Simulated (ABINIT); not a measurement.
## How slowly RPA converges: LaWN3 (R3m)

How does the RPA correlation energy of LaWN3 (R3m) approach its basis limit?

Calculated with ABINIT 10.8.3; PBEsol and many-body steps on it, plane waves.

Most raw output is cut from this account.

### Step 1. The structure

Symmetry: R3m, No. 160, trigonal system. Conventional cell: a = 5.703 Å, b = 5.703 Å, c = 7.063 Å, α = 90.00°, β = 90.00°, γ = 120.00°. La has 12 N at 2.59 to 3.17 Å nearest. Nearest to W lie 6 N at 1.89 to 2.19 Å. Nearest to N lie 2 W at 1.89 to 2.19 Å and 4 La at 2.59 to 3.17 Å. Farther neighbours and most contacts between anions are not listed.

The cell and positions are those that the Materials Project relaxed with its own functionals (PBE, PBE+U or r2SCAN), kept fixed. Spin-orbit coupling is left out unless a step names it.

### Step 2. Empty states on the mesh, 2×2×2 mesh, 237 bands

This step: ABINIT 10.8.3; DFT, PBEsol, plane waves, norm-conserving pseudopotentials.

The sums over transitions need many empty states on a uniform mesh; this step solves for them.

The input, run.abi:

```
acell 3*1.0 Angstrom
rprim 
  2.851274172693 1.646183911121 2.354208060912
  -2.851274172693 1.646183911121 2.354208060912
  -0.000000000000 -3.292367822292 2.354208060877
ntypat 3
znucl 57 74 7
natom 5
typat 1 2 3 3 3
xred 
  0.045418000000 0.045418000000 0.045418000000
  0.550814000000 0.550814000000 0.550814000000
  0.086918000000 0.595930000000 0.595930000000
  0.595930000000 0.595930000000 0.086918000000
  0.595930000000 0.086918000000 0.595930000000
pp_dirpath "pseudos"
pseudos "La.upf, W.upf, N.upf"
ecut 50
ngkpt 2 2 2
nshiftk 1
shiftk 0 0 0
kptopt 1
chksymbreak 0
iscf -2
irdden 1
istwfk *1
nband 237
nbdbuf 20
tolwfr 1e-09
nstep 60
prtvol 0
indata_prefix "in"
outdata_prefix "out"
tmpdata_prefix "tmp"
```

Started as:

```sh
OMP_NUM_THREADS=1 mpirun -n 4 abinit run.abi > log
```

Run time: 2.2 min. Hardware: 4 MPI ranks of Arm Neoverse V1, shared host; peak memory 0.51 GiB.

Numbers from this step:

| Property | Result |
| --- | --- |
| gap | 0.8985 eV |
| k of the valence top | 0.5, 0.5, 0.5 |
| k of the conduction bottom | 0, 0, 0 |
| least direct gap | 2.232 eV |
| k points computed | 4 |
| lowest point of the top converged band, above the valence top | 103.3407 eV |

On this mesh the gap is 0.899 eV.

The density comes from a self-consistent run that is not shown.

### Step 3. RPA energy: 2×2×2 mesh, 52 bands, screening to 43.5 eV

The RPA dielectric matrix is built and inverted for each q.

This step: RPA screening on PBEsol, plane waves, norm-conserving pseudopotentials.

run.abi: that of step 2 with these lines changed.

```diff
@@ -23,10 +23,15 @@
 chksymbreak 0
-iscf -2
-irdden 1
 istwfk *1
-nband 237
-nbdbuf 20
-tolwfr 1e-09
-nstep 60
-prtvol 0
+occopt 1
+irdwfk 1
+optdriver 3
+nband 52
+ecuteps 1.6
+inclvkb 2
+awtr 1
+symchi 1
+gwcalctyp 1
+nfreqre 0
+nfreqim 8
+gwrpacorr 1
 indata_prefix "in"
```

Run time: 8.6 s. Hardware: 4 MPI ranks; peak memory 0.79 GiB.

This step gave:

```yaml
eps_infinity_with_local_fields_on_this_mesh_along_the_program_s_q_direction: 9.765
the_same_without_local_fields: 10.68
plasma_frequency: 28.84 eV
plane_waves_in_the_screening_matrix: 33
rpa_correlation_energy: -19.65 eV
```

Local fields lower ε∞ by 9 %. On a Γ-centred mesh this coarse the value itself is usually too large, while a short band sum pulls it down.

### Step 4. RPA energy: 2×2×2 mesh, 89 bands, screening to 70.7 eV

run.abi: that of step 3 with these lines changed.

```diff
@@ -27,4 +27,4 @@
 optdriver 3
-nband 52
-ecuteps 1.6
+nband 89
+ecuteps 2.6
 inclvkb 2
```

Run time: 15 s. Hardware: 4 MPI ranks; peak memory 0.85 GiB.

Numbers from this step:

- ε∞ with local fields, on this mesh, along the program's q direction: 9.723
- the same without local fields: 10.75
- plasma frequency: 28.84 eV
- plane waves in the screening matrix: 81
- RPA correlation energy: -34.32 eV

### Step 5. RPA energy: 2×2×2 mesh, 148 bands, screening to 108.8 eV

run.abi: that of step 4 with these lines changed.

```diff
@@ -27,4 +27,4 @@
 optdriver 3
-nband 89
-ecuteps 2.6
+nband 148
+ecuteps 4
 inclvkb 2
```

Elapsed: 26 s, on 4 MPI ranks; peak memory 1.1 GiB.

Numbers from this step:

| Property | Result |
| --- | --- |
| ε∞ with local fields, on this mesh, along the program's q direction | 9.582 |
| the same without local fields | 10.76 |
| plasma frequency | 28.84 eV |
| plane waves in the screening matrix | 173 |
| RPA correlation energy | -46.12 eV |

### Step 6. RPA energy: 2×2×2 mesh, 217 bands, screening to 144.2 eV

run.abi: that of step 5 with these lines changed.

```diff
@@ -27,4 +27,4 @@
 optdriver 3
-nband 148
-ecuteps 4
+nband 217
+ecuteps 5.3
 inclvkb 2
```

The job ended after 45 s (4 MPI ranks; peak memory 1.2 GiB; 3 min of CPU time).

This step gave:

```
ε∞ with local fields, on this mesh, along the program's q direction : 9.572
the same without local fields                                       : 10.76
plasma frequency                                                    : 28.84 eV
plane waves in the screening matrix                                 : 251
RPA correlation energy                                              : -52.7415 eV
```

### Step 7. RPA energy: 2×2×2 mesh, 89 bands, screening to 136.1 eV, 14 frequencies

run.abi: that of step 6 with these lines changed.

```diff
@@ -27,4 +27,4 @@
 optdriver 3
-nband 217
-ecuteps 5.3
+nband 89
+ecuteps 5
 inclvkb 2
@@ -34,3 +34,3 @@
 nfreqre 0
-nfreqim 8
+nfreqim 14
 gwrpacorr 1
```

It took 22 s on 4 MPI ranks; peak memory 0.97 GiB.

This step gave:

```
ε∞ with local fields, on this mesh, along the program's q direction : 9.545
the same without local fields                                       : 10.75
plasma frequency                                                    : 28.84 eV
plane waves in the screening matrix                                 : 251
RPA correlation energy                                              : -39.61 eV
```

### Step 8. The rungs together

Times are wall times on 4 MPI ranks of Arm Neoverse V1, shared host, good to a factor of about two.

| bands | cutoff (eV) | plane waves | frequencies | E_c (eV/atom) | time |
| --- | --- | --- | --- | --- | --- |
| 52 | 43.5 | 33 | 8 | -3.931 | 8.6 s |
| 89 | 70.7 | 81 | 8 | -6.863 | 15 s |
| 148 | 108.8 | 173 | 8 | -9.225 | 26 s |
| 217 | 144.2 | 251 | 8 | -10.548 | 45 s |
| 89 | 136.1 | 251 | 14 | -7.921 | 22 s |

### Step 9. What came out

```
2×2×2 mesh, 52 bands, screening to 43.5 eV   : -3.931 eV/atom
2×2×2 mesh, 89 bands, screening to 70.7 eV   : -6.863 eV/atom
2×2×2 mesh, 148 bands, screening to 108.8 eV : -9.225 eV/atom
2×2×2 mesh, 217 bands, screening to 144.2 eV : -10.548 eV/atom
limit by the two highest rungs               : -13.07 eV/atom
```

What this shows: Rows off the diagonal of bands and cutoff are checks and stay out of the ladder. The energy is still falling: −1.324 eV/atom over the last rung. A line in cutoff^(−3/2) puts the limit near -13.07 eV/atom, 24 % beyond the top rung; the pair below gives -11.82, so the estimate is rough. The value holds the valence electrons of these pseudopotentials alone, on one mesh; differences between structures converge far faster than the total.

[Paths, hosts, dates, memory and timing lines, banners, echoed tables and standing remarks are left out of the program output.]

[Logs are printed without paths, hosts, clocks, repeated set-up lines and the standing remarks that a program may print on its own settings, such as how far it seeks lower states.]

[Runs of the session that timed out or met a known fault of the program may be left out.]

[Hosts, paths, dates, database ids (printed as entryN), source tags and the programs' standing remarks are cut or masked in the printed files.]

[G0W0 gaps are taken among the corrected bands and points alone; a level outside them can change the order at an edge.]

[Where the unnamed code stands beside ABINIT at settings called matched, ABINIT's density can come from a denser mesh and the files from another edition; pairs whose starting gaps differed by over 0.03 eV were left out, so agreement reads better than it is.]
